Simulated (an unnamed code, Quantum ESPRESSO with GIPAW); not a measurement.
# Geometry and NMR shieldings of NH4I

Shieldings are sensitive to bond lengths. How much do they change when the atoms of NH4I are relaxed?

Program: Quantum ESPRESSO with GIPAW 8.0dev (patched build). Level of theory: DFT, PBEsol, plane-wave PAW (pslibrary 1.0.0 recipes), relaxation. Results are calculated unless marked as measured.

## Step 1: The structure

The structure is orthorhombic, space group Imm2 (No. 44). The conventional cell has a = 5.283 Å, b = 7.248 Å, c = 5.039 Å, α = 90.00°, β = 90.00°, γ = 90.00°. I has 2 H at 2.56 Å nearest. N has 4 H at 1.02 to 1.04 Å nearest. H has 1 N at 1.02 Å nearest. Nearest to H lie 1 N at 1.04 Å. Farther neighbours and most contacts between anions are not listed.

As a file:

```cif
data_structure
_symmetry_space_group_name_H-M 'Imm2'
_symmetry_Int_Tables_number 44
_cell_length_a 5.2831
_cell_length_b 7.2476
_cell_length_c 5.0393
_cell_angle_alpha 90.000
_cell_angle_beta 90.000
_cell_angle_gamma 90.000
_cell_volume 192.95
loop_
_atom_site_label
_atom_site_type_symbol
_atom_site_symmetry_multiplicity
_atom_site_Wyckoff_symbol
_atom_site_fract_x
_atom_site_fract_y
_atom_site_fract_z
_atom_site_occupancy
I1 I 2 b 0.00000 0.50000 0.01004 1
N1 N 2 a 0.00000 0.00000 0.99068 1
H1 H 4 d 0.00000 0.88310 0.10487 1
H2 H 4 c 0.34127 0.50000 0.37027 1
```

## Step 2: Relaxing the atoms

The atoms that the input leaves free are moved downhill until their forces fall under the threshold; the cell stays fixed.

Input file relax.in:

```
&control
  calculation = 'relax'
  prefix = 'x'
  outdir = './tmp/'
  pseudo_dir = './'
  nstep = 50
  forc_conv_thr = 6.0d-04
  etot_conv_thr = 1.0d-05
/
&system
  ibrav = 0
  nat = 6
  ntyp = 3
  ecutwfc = 50
  ecutrho = 340
  nbnd = 8
/
&electrons
  conv_thr = 1.0d-08
  mixing_beta = 0.7
  electron_maxstep = 100
/
&ions
/
ATOMIC_SPECIES
  I 126.904 I.pbesol-n-kjpaw_psl.1.0.0-gipaw.UPF
  N 14.007 N.pbesol-n-kjpaw_psl.1.0.0-gipaw.UPF
  H 1.008 H.pbesol-kjpaw_psl.1.0.0-gipaw.UPF
CELL_PARAMETERS angstrom
  -2.64153519 3.62379791 2.51964179
  2.64153519 -3.62379791 2.51964179
  2.64153519 3.62379791 -2.51964179
ATOMIC_POSITIONS crystal
  I 0.51004024 0.01004024 0.50000000
  N 0.99067574 0.99067574 0.00000000
  H 0.98797902 0.10487413 0.88310489
  H 0.22176924 0.10487413 0.11689511
  H 0.87026839 0.71153541 0.84126702
  H 0.87026839 0.02900137 0.15873298
K_POINTS automatic
  4 4 4 0 0 0
```

On the command line:

```
> mpirun -np 4 pw.x -nk 4 -in relax.in > relax.out
```

Log:

```text
In I.pbesol-n-kjpaw_psl.1.0.0-gipaw.UPF the largest augmentation function (projectors 1 and 4, L = 1) is 6.5 times
     as large as its charge; the limit is 4.5
     Functions over the limit replaced by smooth ones with the moment of the charge, as mend_augmentation asks: 1

     In N.pbesol-n-kjpaw_psl.1.0.0-gipaw.UPF the largest augmentation function (projectors 1 and 4, L = 1) is 9.4 times
     as large as its charge; the limit is 4.5
     Functions over the limit replaced by smooth ones with the moment of the charge, as mend_augmentation asks: 2
     This moves results (see INPUT_PW). Waves and levels in the save fit builds from 8.0dev_s219 on
     using ibrav=0 with symmetry is DISCOURAGED, use correct ibrav instead

     bravais-lattice index     =            0
     lattice parameter (alat)  =       9.7203  a.u.
     unit-cell volume          =     651.0521 (a.u.)^3
     number of atoms/cell      =            6
     number of atomic types    =            3
     number of electrons       =        16.00
     number of Kohn-Sham states=            8
     kinetic-energy cutoff     =      50.0000  Ry
     charge density cutoff     =     340.0000  Ry
     scf convergence threshold =      1.0E-08
     mixing beta               =       0.7000
     number of iterations used =            8  plain     mixing
     energy convergence thresh.=      1.0E-05
     force convergence thresh. =      6.0E-04
     Exchange-correlation= SLA-PW-PSX-PSC
                           (   1   4  10   8   0   0   0)
     nstep                     =           50

     celldm(1)=   9.720288  celldm(2)=   0.000000  celldm(3)=   0.000000
     celldm(4)=   0.000000  celldm(5)=   0.000000  celldm(6)=   0.000000

     crystal axes: (cart. coord. in units of alat)
               a(1) = (  -0.513542   0.704504   0.489845 )
               a(2) = (   0.513542  -0.704504   0.489845 )
               a(3) = (   0.513542   0.704504  -0.489845 )

     reciprocal axes: (cart. coord. in units 2 pi/alat)
               b(1) = (  0.000000  0.709719  1.020731 )
               b(2) = (  0.973630  0.000000  1.020731 )
               b(3) = (  0.973630  0.709719  0.000000 )

     PseudoPot. # 1 for I  read from file:
     ./I.pbesol-n-kjpaw_psl.1.0.0-gipaw.UPF

     PseudoPot. # 2 for N  read from file:
     ./N.pbesol-n-kjpaw_psl.1.0.0-gipaw.UPF

     PseudoPot. # 3 for H  read from file:
     ./H.pbesol-kjpaw_psl.1.0.0-gipaw.UPF

     atomic species   valence    mass     pseudopotential
     I                 7.00   126.90400     I ( 1.00)
     N                 5.00    14.00700     N ( 1.00)
     H                 1.00     1.00800     H ( 1.00)

      4 Sym. Ops. (no inversion) found

   Cartesian axes

     site n.     atom                  positions (alat units)
         1        I      tau(   1) = (   0.0000000   0.7045044   0.0098363  )
         2        N      tau(   2) = (   0.0000000   0.0000000   0.9705548  )
         3        H      tau(   3) = (  -0.0000000   1.2443026   0.1027441  )
         4        H      tau(   4) = (  -0.0000000   0.1647062   0.1027441  )
         5        H      tau(   5) = (   0.3505100   0.7045044   0.3627481  )
         6        H      tau(   6) = (  -0.3505100   0.7045044   0.3627481  )

     number of k points=    18
                       cart. coord. in units 2pi/alat
        k(    1) = (   0.0000000   0.0000000   0.0000000), wk =   0.0312500
        k(    2) = (   0.2434075   0.1774297   0.0000000), wk =   0.1250000
        k(    3) = (  -0.4868149  -0.3548594   0.0000000), wk =   0.0625000
        k(    4) = (   0.2434075   0.0000000   0.2551828), wk =   0.1250000
        k(    5) = (   0.4868149   0.1774297   0.2551828), wk =   0.2500000
        k(    6) = (  -0.2434075  -0.3548594   0.2551828), wk =   0.2500000
        k(    7) = (   0.0000000  -0.1774297   0.2551828), wk =   0.1250000
        k(    8) = (  -0.4868149   0.0000000  -0.5103657), wk =   0.0625000
        k(    9) = (  -0.2434075   0.1774297  -0.5103657), wk =   0.2500000
        k(   10) = (  -0.9736298  -0.3548594  -0.5103657), wk =   0.0625000
[...]
k(   14) = (  -0.7302224   0.0000000  -0.2551828), wk =   0.1250000
        k(   15) = (   0.0000000   0.3548594   0.0000000), wk =   0.0625000
        k(   16) = (  -0.7302224  -0.1774297   0.0000000), wk =   0.1250000
        k(   17) = (  -0.4868149   0.0000000   0.0000000), wk =   0.0625000
        k(   18) = (  -0.9736298  -0.7097188  -1.0207314), wk =   0.0312500

     Dense  grid:    68919 G-vectors     FFT dimensions: (  60,  60,  60)

     Smooth grid:    31117 G-vectors     FFT dimensions: (  45,  45,  45)

     Check: negative core charge=   -0.000002

     Initial potential from superposition of free atoms

     starting charge      15.9999, renormalised to      16.0000
     Starting wfcs are   12 randomized atomic wfcs

     Self-consistent Calculation

     iteration #  1     ecut=    50.00 Ry     beta= 0.70
     Davidson diagonalization with overlap
     ethr =  1.00E-02,  avg # of iterations =  2.0

     total energy              =    -405.37391797 Ry
     estimated scf accuracy    <       0.43271400 Ry

     iteration #  2     ecut=    50.00 Ry     beta= 0.70
     Davidson diagonalization with overlap
     ethr =  2.70E-03,  avg # of iterations =  2.0

[...]
Self-consistent Calculation

[...]
End of self-consistent calculation
     [one-electron energies left out]

!    total energy              =    -405.53311587 Ry
     total all-electron energy =    -14340.907245 Ry
[...]
The total energy is the sum of the following terms:
     one-electron contribution =     -21.70794606 Ry
     hartree contribution      =      15.98795184 Ry
     xc contribution           =     -24.12622189 Ry
     ewald contribution        =     -27.51169544 Ry
     one-center paw contrib.   =    -348.17520433 Ry

     convergence has been achieved in   6 iterations

     Forces acting on atoms (cartesian axes, Ry/au):

[...]
Total force =     0.002839     Total SCF correction =     0.000007
     Energy error            =      3.8E-05 Ry
     Gradient error          =      1.6E-03 Ry/Bohr

     number of scf cycles    =  10
     number of bfgs steps    =   9

     energy             old  =    -405.5330782368 Ry
     energy             new  =    -405.5331158732 Ry

     CASE: energy            _new < energy            _old

     new trust radius        =       0.0015492905 bohr
     new conv_thr            =       0.0000000003 Ry

ATOMIC_POSITIONS (crystal)
[...]
XML data file
     NEW-OLD atomic charge density approx. for the potential

     Check: negative core charge=   -0.000002

     Self-consistent Calculation

[...]
Threshold (ethr) on eigenvalues was too large:
     Diagonalizing with lowered threshold

[...]
total energy              =    -405.53312157 Ry
[...]
End of self-consistent calculation
     [one-electron energies left out]

!    total energy              =    -405.53312157 Ry
     total all-electron energy =    -14340.907251 Ry
[...]
The total energy is the sum of the following terms:
     one-electron contribution =     -21.72143272 Ry
     hartree contribution      =      15.99401536 Ry
     xc contribution           =     -24.12740854 Ry
     ewald contribution        =     -27.50307100 Ry
     one-center paw contrib.   =    -348.17522467 Ry

     convergence has been achieved in   5 iterations

     Forces acting on atoms (cartesian axes, Ry/au):

[...]
Total force =     0.001781     Total SCF correction =     0.000001
     Energy error            =      5.7E-06 Ry
     Gradient error          =      9.8E-04 Ry/Bohr

     number of scf cycles    =  11
     number of bfgs steps    =  10

     energy             old  =    -405.5331158732 Ry
     energy             new  =    -405.5331215740 Ry

     CASE: energy            _new < energy            _old

     new trust radius        =       0.0017042195 bohr
     new conv_thr            =            1.0E-10 Ry

ATOMIC_POSITIONS (crystal)
[...]
XML data file
     NEW-OLD atomic charge density approx. for the potential

     Check: negative core charge=   -0.000002

     Self-consistent Calculation

     iteration #  1     ecut=    50.00 Ry     beta= 0.70
[...]
Threshold (ethr) on eigenvalues was too large:
     Diagonalizing with lowered threshold

     Davidson diagonalization with overlap
     ethr =  2.78E-09,  avg # of iterations =  4.3

     total energy              =    -405.53312552 Ry
     estimated scf accuracy    <       0.00000041 Ry

     iteration #  2     ecut=    50.00 Ry     beta= 0.70
     Davidson diagonalization with overlap
     ethr =  2.54E-09,  avg # of iterations =  2.0

     total energy              =    -405.53312559 Ry
     estimated scf accuracy    <       0.00000011 Ry

     iteration #  3     ecut=    50.00 Ry     beta= 0.70
     Davidson diagonalization with overlap
     ethr =  6.71E-10,  avg # of iterations =  2.0

     total energy              =    -405.53312562 Ry
     estimated scf accuracy    <          6.5E-09 Ry

     iteration #  4     ecut=    50.00 Ry     beta= 0.70
     Davidson diagonalization with overlap
     ethr =  4.08E-11,  avg # of iterations =  2.0

     total energy              =    -405.53312562 Ry
     estimated scf accuracy    <          4.7E-10 Ry

     iteration #  5     ecut=    50.00 Ry     beta= 0.70
     Davidson diagonalization with overlap
     ethr =  2.95E-12,  avg # of iterations =  2.9

     End of self-consistent calculation
     [one-electron energies left out]

!    total energy              =    -405.53312562 Ry
     total all-electron energy =    -14340.907255 Ry
     estimated scf accuracy    <          2.4E-11 Ry

     The total energy is the sum of the following terms:
     one-electron contribution =     -21.72965101 Ry
     hartree contribution      =      15.99730862 Ry
     xc contribution           =     -24.12819540 Ry
     ewald contribution        =     -27.49735970 Ry
     one-center paw contrib.   =    -348.17522813 Ry

     convergence has been achieved in   5 iterations

     Forces acting on atoms (cartesian axes, Ry/au):

[...]
atom    2 type  2   force =     0.00000000    0.00000000    0.00012882
     atom    3 type  3   force =    -0.00000000    0.00019074    0.00033802
     atom    4 type  3   force =     0.00000000   -0.00019074    0.00033802
     atom    5 type  3   force =     0.00037635    0.00000000   -0.00040071
     atom    6 type  3   force =    -0.00037635    0.00000000   -0.00040071

     Total force =     0.000960     Total SCF correction =     0.000003
     Energy error            =      4.0E-06 Ry
     Gradient error          =      4.0E-04 Ry/Bohr

     bfgs converged in  12 scf cycles and  11 bfgs steps
     (criteria: energy <  1.0E-05 Ry, force <  6.0E-04 Ry/Bohr)

     End of BFGS Geometry Optimization

     Final energy             =    -405.5331256205 Ry

     File ./tmp/x.bfgs deleted, as requested
Begin final coordinates

ATOMIC_POSITIONS (crystal)
[...]
N                0.9875027269        0.9875027269       -0.0000000000
H                0.9829057199        0.1019234078        0.8809823121
H                0.2209410958        0.1019234078        0.1190176879
H                0.8651589682        0.7035004174        0.8383414492
H                0.8651589682        0.0268175191        0.1616585508
End final coordinates

     XML data file, charge density, pseudopotentials, collected wavefunctions

   JOB DONE.
```

Elapsed: 64 s, on 4 MPI ranks of AMD EPYC 7B13 (Zen 3), shared host; peak memory 0.64 GiB; 4.3 min of CPU time.

Step by step:

| step | energy less that of the first step (eV) | largest force (eV/Å) |
| --- | --- | --- |
| 1 | 0.0000 | 0.5667 |
| 2 | -0.0154 | 0.1496 |
| 3 | -0.0168 | 0.1341 |
| 4 | -0.0175 | 0.1288 |
| 5 | -0.0181 | 0.1231 |
| 6 | -0.0191 | 0.1131 |
| 7 | -0.0204 | 0.0976 |
| 8 | -0.0221 | 0.0892 |
| 9 | -0.0238 | 0.0664 |
| 10 | -0.0243 | 0.0404 |
| 11 | -0.0243 | 0.0268 |
| 12 | -0.0244 | 0.0141 |

The atoms that moved most (Å):

| atom | dx | dy | dz | length |
| --- | --- | --- | --- | --- |
| I1 | 0.000 | 0.000 | 0.097 | 0.097 |
| H5 | -0.015 | 0.000 | -0.026 | 0.030 |
| H6 | 0.015 | 0.000 | -0.026 | 0.030 |
| H4 | 0.000 | 0.015 | -0.015 | 0.021 |
| H3 | 0.000 | -0.015 | -0.015 | 0.021 |
| N2 | 0.000 | 0.000 | -0.016 | 0.016 |

Final coordinates:

```xyz
6
Lattice="-2.6415 3.6238 2.5196 2.6415 -3.6238 2.5196 2.6415 3.6238 -2.5196" Properties=species:S:1:pos:R:3 pbc="T T T"
I     0.0000    3.6238    0.1478
N     0.0000    0.0000    4.9763
H     0.0000    6.3850    0.5136
H     0.0000    0.8626    0.5136
H     1.7875    3.6238    1.8401
H    -1.7875    3.6238    1.8401
```

The relaxation ends 4.1 meV an atom lower, with a largest force of 0.014 eV/Å.

## Step 3: Shieldings on the relaxed structure

The current that a uniform magnetic field induces gives the shielding at each nucleus.

pw.x and gipaw.x (a patched development version of Quantum ESPRESSO), PBEsol, 55 Ry, mesh 5×5×5.

Input file nmr.in:

```
&inputgipaw
  job = 'nmr'
  prefix = 'x'
  tmp_dir = './tmp/'
  restart_mode = 'from_scratch'
  verbosity = 'low'
  q_gipaw = 0.01
  spline_ps = .true.
  conv_threshold = 1.0d-11
  use_nmr_macroscopic_shape = .false.
  pawproj(1) = .true.
  pawproj(2) = .true.
  pawproj(3) = .true.
/
```

On the command line:

```
> mpirun -np 4 gipaw.x -in nmr.in > nmr.out
```

Log:

```text
[banner, memory and clock lines left out]
[a note of our patched build left out]

     Parallelizing q-star over 1 images

     IMPORTANT: XC functional enforced from input :
     Exchange-correlation= PBESOL
                           (   1   4  10   8   0   0   0)
     Any further DFT definition will be discarded
     Please, verify this is what you really want

     In I.pbesol-n-kjpaw_psl.1.0.0-gipaw.UPF the largest augmentation function (projectors 1 and 4, L = 1) is 6.5 times
     as large as its charge; the limit is 4.5
     Functions over the limit replaced by smooth ones with the moment of the charge, as in the saved run: 1

     In N.pbesol-n-kjpaw_psl.1.0.0-gipaw.UPF the largest augmentation function (projectors 1 and 4, L = 1) is 9.4 times
     as large as its charge; the limit is 4.5
     Functions over the limit replaced by smooth ones with the moment of the charge, as in the saved run: 2

     Check: negative core charge=   -0.000002
[...]
projs nearly linearly dependent: l=0  n1,n2= 1, 2  s=  0.99970544
[...]
alpha_pv=     36.2563 eV

[...]
Atom  6  H   pos: ( -0.347505  0.704504  0.357742)  para_lq sigma:           0.00
[...]
Total NMR chemical shifts in ppm: ---------------------------------------
     (adopting the Simpson convention for anisotropy and asymmetry)-----------

     Atom  1  I   pos: (  0.000000  0.704504  0.028738)  Total sigma:        4677.58
[...]
I       1    anisotropy:     17.12    eta:    0.2280
[...]
Atom  2  N   pos: (  0.000000  0.000000  0.967446)  Total sigma:         167.46
[...]
N       2    anisotropy:      0.27    eta:    0.2102
[...]
Atom  3  H   pos: (  0.000000  1.241312  0.099853)  Total sigma:          16.49
[...]
H       3    anisotropy:     16.67    eta:    0.1463
[...]
Atom  4  H   pos: (  0.000000  0.167697  0.099853)  Total sigma:          16.49
[...]
Atom  5  H   pos: (  0.347505  0.704504  0.357742)  Total sigma:          13.62
[...]
H       5    anisotropy:     28.13    eta:    0.0206
[...]
Atom  6  H   pos: ( -0.347505  0.704504  0.357742)  Total sigma:          13.62
[...]
```

Run time: 82 s. Hardware: 4 MPI ranks; peak memory 0.41 GiB; 5.5 min of CPU time.

Before and after:

| site | atom no. | mean bond before (Å) | after (Å) | σ_iso before (ppm) | after (ppm) |
| --- | --- | --- | --- | --- | --- |
| I | 1 | 2.558 | 2.462 | 4723.3 | 4677.6 |
| N | 2 | 1.030 | 1.045 | 173.2 | 167.5 |
| H(1) | 3 | 1.024 | 1.038 | 16.89 | 16.49 |
| H(2) | 5 | 1.035 | 1.053 | 14.87 | 13.62 |

## Step 4: Results

| Property | Result |
| --- | --- |
| σ_iso of I | 4678 ppm |
| σ_iso of N | 167.5 ppm |
| σ_iso of H(1) | 16.49 ppm |
| σ_iso of H(2) | 13.62 ppm |

The largest change of shielding is -45.7 ppm, on I. The largest move of an atom is 0.097 Å in the cell's frame. Spin-orbit coupling is missing, which matters for I and for the light atoms bound to such centres; it can also move field gradients at such atoms, by some per cent and up to a factor of two. The scalar-relativistic files are used with non-relativistic response operators, which weighs most on the heavy atoms' own shieldings. Hydrogen's values are less sure: spans of ¹H carry errors of some ppm on PAW files, the bulk susceptibility matters on its narrow scale, and it is treated as a fixed classical nucleus at 0 K. Groups such as NH4 often reorient fast at room temperature, which averages anisotropies and couplings that this rigid-lattice calculation keeps whole. This build of gipaw.x prints that it is not audited and that its numbers are no references by themselves. The session's other runs are not shown; 0 of its 18 runs failed.

[Banner, clock, file and message-heading lines were taken out of the pw.x and gipaw.x logs.]

[Logs are printed without paths, hosts, clocks, repeated set-up lines and the standing remarks that a program may print on its own settings, such as how far it seeks lower states.]

[Hosts, paths, dates, database ids (printed as entryN), source tags and the programs' standing remarks are cut or masked in the printed files.]
